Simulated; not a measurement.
# C_Si in SiO2 (P3_121), charge +1, part 2 of 2

Aim: the structure, spin and electronic states of C_Si in SiO2 (P3_121) with charge +1. The model is a cell of 72 host atoms with 1 Si taken out and 1 C put in.

Plane-wave PAW DFT, r2SCAN; relaxation and single points of a defect supercell at fixed charge in a uniform background.

So far: Starting point; Relaxation, r2SCAN.

## Step 3: Single point

Level of this step: plane-wave PAW DFT, r2SCAN; single point of a charged defect supercell on the structure relaxed with r2SCAN; PAW set soft_1.

Defect states can disperse in a cell of this size, so the energy is taken again at a 2×2×2 shifted mesh, on the relaxed structure. This run also reports how far each state near the gap is spread, and the spin density at the nuclei.

The sampling is now a 2×2×2 shifted mesh.

The input, qp1_M1.point/input.yaml:

```yaml
crystal:
  checkpoint: "../qp1_M1.relax.run"
  host: checkpoint
total_charge: 1
basis:
  ecutwfc: 500
  xc_grid: 2
hamiltonian:
  xc: r2scan
  pseudopotentials: { kind: paw, paw: { folder: soft_1 } }
kpoints:
  mp_grid: { grid: [2, 2, 2], shift: [0.5, 0.5, 0.5] }
magnetization:
  spin_polarized: true
  initial_magnetization: 1
  spin_locking: { lock_magnetization: hard }
scf:
  occupations: { method: fermi_dirac, width: 0.01 }
  max_iter: 100
output:
  forces: true
  eigenvalues: true
  charged_corrections:
    epsilon: [2.49, 2.49, 2.52]
    static_epsilon: [4.64, 4.64, 4.86]
    defect_position: [0.265514, 0.265514, 0.5]
  eigenstates: { localisation: true }
  populations: true
  efg: {}
checkpoint:
  read: "../qp1_M1.relax.run"
  write: "../qp1_M1.point.run"
  compress: false
  write_wavefunctions: false
  write_every: 100000
```

The run is started by

```console
$ dft run input.yaml --threads 4 --pin off --max-ram 7536MiB --backend cpu --events-out ev --progress --plain --runs-dir out
```

Numbers of over 12 decimals in the logs are rounded to 6 here.

What it wrote:

```text
[...]
crystal.checkpoint: the structure is that of <dir>, a `relax` run, at its step 8: its result, under r2scan at a charge of 1 e; 72 atoms read, 0 with a starting moment; crystal.structure_sha256 for this input is
[...]
Crystal: 72 atoms, lattice volume = 908.797 Å³
Basis set: ecut = 500 eV, 23025 PW (Γ), exchange–correlation on 144×144×160 points (8 copies of the dense FFT grid, shifted against one another)
Bands: 264, of which v1, the nominal top of the filled ones, is band 192 counted from 1 (191 counted from 0)
Symmetry: 1 space group operations
[...]
k-points: 4 of 8 (time reversal used)
[...]
Stability of the state it starts from, as read at its close in the collinear treatment: not read, because the mixer in use, unlike msr1, does not test its closes by its own steps (another_mixer); its run was given moments
Starting moments: Σ|m| = 1 μB on 72 of 72 sites; this step starts from the density that it was given
[...]
SCF iter  14: F=-42329.837160 eV  HF=-42329.837160 eV  |F-HF|=9.82e-10  |Δ(HF+E_count)|=   5.14e-9  Δρ=3.10e-7 (↑2.38e-7 ↓3.10e-7)  dr2=1.97e-9  dr2_τ=4.36e-11  dr2_m=9.91e-11  M=1.000 μB ∫|m|=1.168 μB  ethr=2.58e-12  ⟨swp⟩=2.1  Hψ=3726  notcnv=0
SCF 1 converged in 14 iterations: F = -42329.837160 eV  dr2 = 1.97e-9
[...]
this state was not tested for a lower state beside it, because the mixer in use, unlike msr1, does not test its closes by its own steps (another_mixer; see scf.mixing.algorithm and scf.lower_state_search)
SCF converged after 14 iterations
Magnetization: 1.0000 μB (192.0000 up, 191.0000 down)
Absolute magnetization: 1.1678 μB (∫|ρ↑−ρ↓|, with the PAW one-centre terms)
[...]
Per-site moments (μB) at R_I (Å): [(-0.000468115, 0.663337), (-0.00123889, 0.662475), (-0.000247177, 0.664699), [... 69 left out ...]
Free energy (F): -42329.837160 eV
[...]
Internal energy: -42329.832101 eV  (E = F + TS)
E sigma→0 (E₀):  -42329.834630 eV
Entropy (-TS):   -0.005059 eV (-0.070 meV/atom)
Fermi energy:    1.937435 (↑ 5.396902, ↓ 1.937238) eV
[...]
--- Forces (eV/Å), atoms counted from 1 ---
  atom   1  Si     0.07440734    -0.03252575    -0.02605703
  atom   2  Si     0.03424233     0.05568406     0.00060118
  [... 1 atom left out ...]
  atom   4  O      0.00874662    -0.03633806     0.02449983
  [... 4 atoms left out ...]
  atom   9  O      0.03457472    -0.00296640    -0.02758152
  atom  10  C      0.00211226     0.01298325    -0.00031354
  [... 1 atom left out ...]
  atom  12  Si    -0.00700353     0.00595229    -0.01358229
  [... 1 atom left out ...]
  atom  14  O     -0.00535493     0.00253520     0.02034682
  atom  15  O     -0.02031045    -0.01212449     0.01945343
  atom  16  O     -0.02138886    -0.01813636    -0.02096456
  [... 13 atoms left out ...]
  atom  30  Si     0.02208687     0.02183498    -0.00826591
  [... 7 atoms left out ...]
  atom  38  Si    -0.04621858    -0.00942553     0.01410665
  [... 34 atoms left out ...]
  max |Σ_I F_I| component: 1.26e-3 eV/Å
--- PAW observables at the nuclei: V_zz in 10²¹ V/m², potentials from the cell's mean, atoms counted from 1 ---
  [... 2 lines on atoms farther from the defect left out ...]
  atom   2  Si V_zz =    +1.931216   η = 0.2274   by run symmetry: allowed
            electrostatic potential = -1353.344523 V   contact ρ = 12844.811389 e/Å³   contact ρ_s (e/Å³): all electrons -0.075735, valence -0.073674
  [... 2 lines on atoms farther from the defect left out ...]
  atom   4  O  V_zz =   +15.845234   η = 0.2379   by run symmetry: allowed
[...]
atom   9  O  V_zz =   +17.296753   η = 0.1504   by run symmetry: allowed
[...]
atom  10  C  V_zz =    -0.442094   η = 0.3467   by run symmetry: allowed
[...]
atom  12  Si V_zz =    +1.935112   η = 0.2644   by run symmetry: allowed
[...]
atom  14  O  V_zz =   +17.248628   η = 0.1541   by run symmetry: allowed
[...]
atom  15  O  V_zz =    +9.175803   η = 0.2236   by run symmetry: allowed
[...]
atom  16  O  V_zz =   +15.884570   η = 0.2349   by run symmetry: allowed
[...]
atom  30  Si V_zz =    +1.797165   η = 0.8090   by run symmetry: allowed
[...]
atom  38  Si V_zz =    +1.857514   η = 0.7625   by run symmetry: allowed
[...]
F Makov-Payne    = n/a  (the rows are of the electrons' constant alone; dft place-levels tells what screens the charge)
[...]
--- Band table (eV; the first three rows and the last of 8) ---
[...]
[... further k-points left out ...]
--- Löwdin populations: 72 sites ---
  site symbol       q [e]    m [muB]
     0     Si      2.1911    -0.0031
     1     Si      2.1934    -0.0084
  [... 1 atom left out ...]
     3      O      6.5036     0.1357
  [... 4 atoms left out ...]
     8      O      6.5296     0.0597
     9      C      3.1354    -0.0153
  [... 1 atom left out ...]
    11     Si      2.1931    -0.0083
  [... 1 atom left out ...]
    13      O      6.5300     0.0587
    14      O      6.7806     0.0115
    15      O      6.5043     0.1352
  [... 13 atoms left out ...]
    29     Si      2.1935    -0.0048
  [... 7 atoms left out ...]
    37     Si      2.1937    -0.0047
  [... 34 atoms left out ...]
  spilling = 0.013381 (of n_electrons = 383.000000)
```

It took 4.3 min on 4 threads of Arm Neoverse V2, shared host; peak memory 6.2 GiB; 17 min of CPU time.

The column dr2 measures how far the density is from self-consistency, as an energy; F and HF (Harris–Foulkes) agree once it is small.

Under r2SCAN at a 2×2×2 shifted mesh the largest force component on this structure is 0.09 eV/Å.

From eigenstates.tsv, first k-point; energies on the run's zero. The participation number counts the atoms that a state is spread over, of 72; bands count from 0.

```csv
spin,band,energy (eV),occupation,participation,largest share on,share
down,185,1.724,1.00,38.2,O49,0.05
down,186,1.798,1.00,37.3,O61,0.06
down,187,1.837,1.00,39.5,O23,0.05
down,188,1.860,1.00,42.5,O18,0.05
down,189,1.875,1.00,42.1,O68,0.04
down,190,1.905,0.96,36.2,O58,0.05
down,191,1.964,0.06,19.6,O4,0.13
down,192,9.338,0.00,67.0,O54,0.02
down,193,9.967,0.00,55.9,O34,0.03
down,194,10.098,0.00,55.6,O13,0.03
down,195,10.250,0.00,64.4,O32,0.02
up,186,1.716,1.00,42.8,O14,0.04
up,187,1.765,1.00,34.3,O67,0.05
up,188,1.803,1.00,36.0,O23,0.07
up,189,1.826,1.00,28.0,O68,0.08
up,190,1.848,1.00,41.0,O24,0.04
up,191,1.872,1.00,32.4,O58,0.06
up,192,9.326,0.00,67.1,O54,0.02
up,193,9.956,0.00,55.9,O34,0.03
up,194,10.083,0.00,55.8,O13,0.03
up,195,10.236,0.00,64.6,O32,0.02
up,196,10.651,0.00,58.3,O34,0.03
```

Valence electrons by atom (Löwdin), nearest atoms first, with the excess over far atoms of the same element, which can also hold differences between inequivalent host sites (the log counts sites from 0):

```csv
atom,distance from the centre (Å),electrons,excess
C10,0.07,3.135,-
O14,1.34,6.530,-0.251
O9,1.34,6.530,-0.251
O4,1.44,6.504,-0.277
O16,1.44,6.504,-0.277
Si30,2.86,2.194,0.003
Si38,2.87,2.194,0.004
Si2,2.92,2.193,0.003
```

The largest moments in the atoms' spheres: O4 0.09, O16 0.09, O9 0.04, O14 0.04, O6 0.04, O17 0.03 μB.

Isotropic hyperfine couplings from the contact spin densities (Fermi contact term with core polarisation, no dipolar part), the largest:

```csv
atom,isotope,distance from the centre (Å),contact spin density (e/Å³),A (MHz)
C10,13C,0.07,-0.0650,-10.8
O4,17O,1.44,0.117,-10.5
O16,17O,1.44,0.116,-10.4
Si2,29Si,2.92,-0.0757,10.0
Si12,29Si,2.93,-0.0746,9.8
Si30,29Si,2.86,-0.0420,5.5
Si38,29Si,2.87,-0.0400,5.3
Si21,29Si,4.37,-0.0378,5.0
Si47,29Si,4.36,-0.0375,4.9
Si56,29Si,4.49,-0.0344,4.5
```

## Step 4: What came out

- charge: +1
- total moment: 1.00 μB, locked in the input
- energy gained in the first finished relaxation of this state as set up: 6.20 eV, from the randomly displaced start
- largest displacement from the ideal sites: 0.29 Å
- neighbours of C10: O 1.38, O 1.38, O 1.40, O 1.40, Si 2.88, Si 2.89, Si 2.89, Si 2.90 Å
- move of C10 off its site: 0.07 Å
- states at the filling edge: filled in part
- largest moment in an atom's sphere: 0.09 μB on O4; 1 other comes within a tenth of that

**Reading.** At charge +1 the cell relaxes by 6.20 eV from its start (a figure that depends in part on that start) in its first finished relaxation; after the last one (r2SCAN) atoms stand up to 0.29 Å from the ideal sites. The energy fell by 6.195 eV from the randomly displaced start; against the sites as typed, O14 ends farthest off, by 0.29 Å, once the mean shift is taken out. Under r2SCAN at a 2×2×2 shifted mesh, some levels at the filling edge are filled in part, under a smearing of 0.01 eV. What this leaves open: r2SCAN makes the gap too small and tends to spread out bound carriers.

[Logs are printed without paths, hosts, clocks, repeated set-up lines and the standing remarks that a program may print on its own settings, such as how far it seeks lower states.]

[Hosts, paths, dates, database ids (printed as entryN), source tags and the programs' standing remarks are cut or masked in the printed files.]

[A defect's name tells the site on which it was built; relaxed atoms can leave that site.]

[For some hosts the program warned that the k-mesh of the response run may be too coarse for force constants and the static dielectric constant; such warnings are not shown here.]
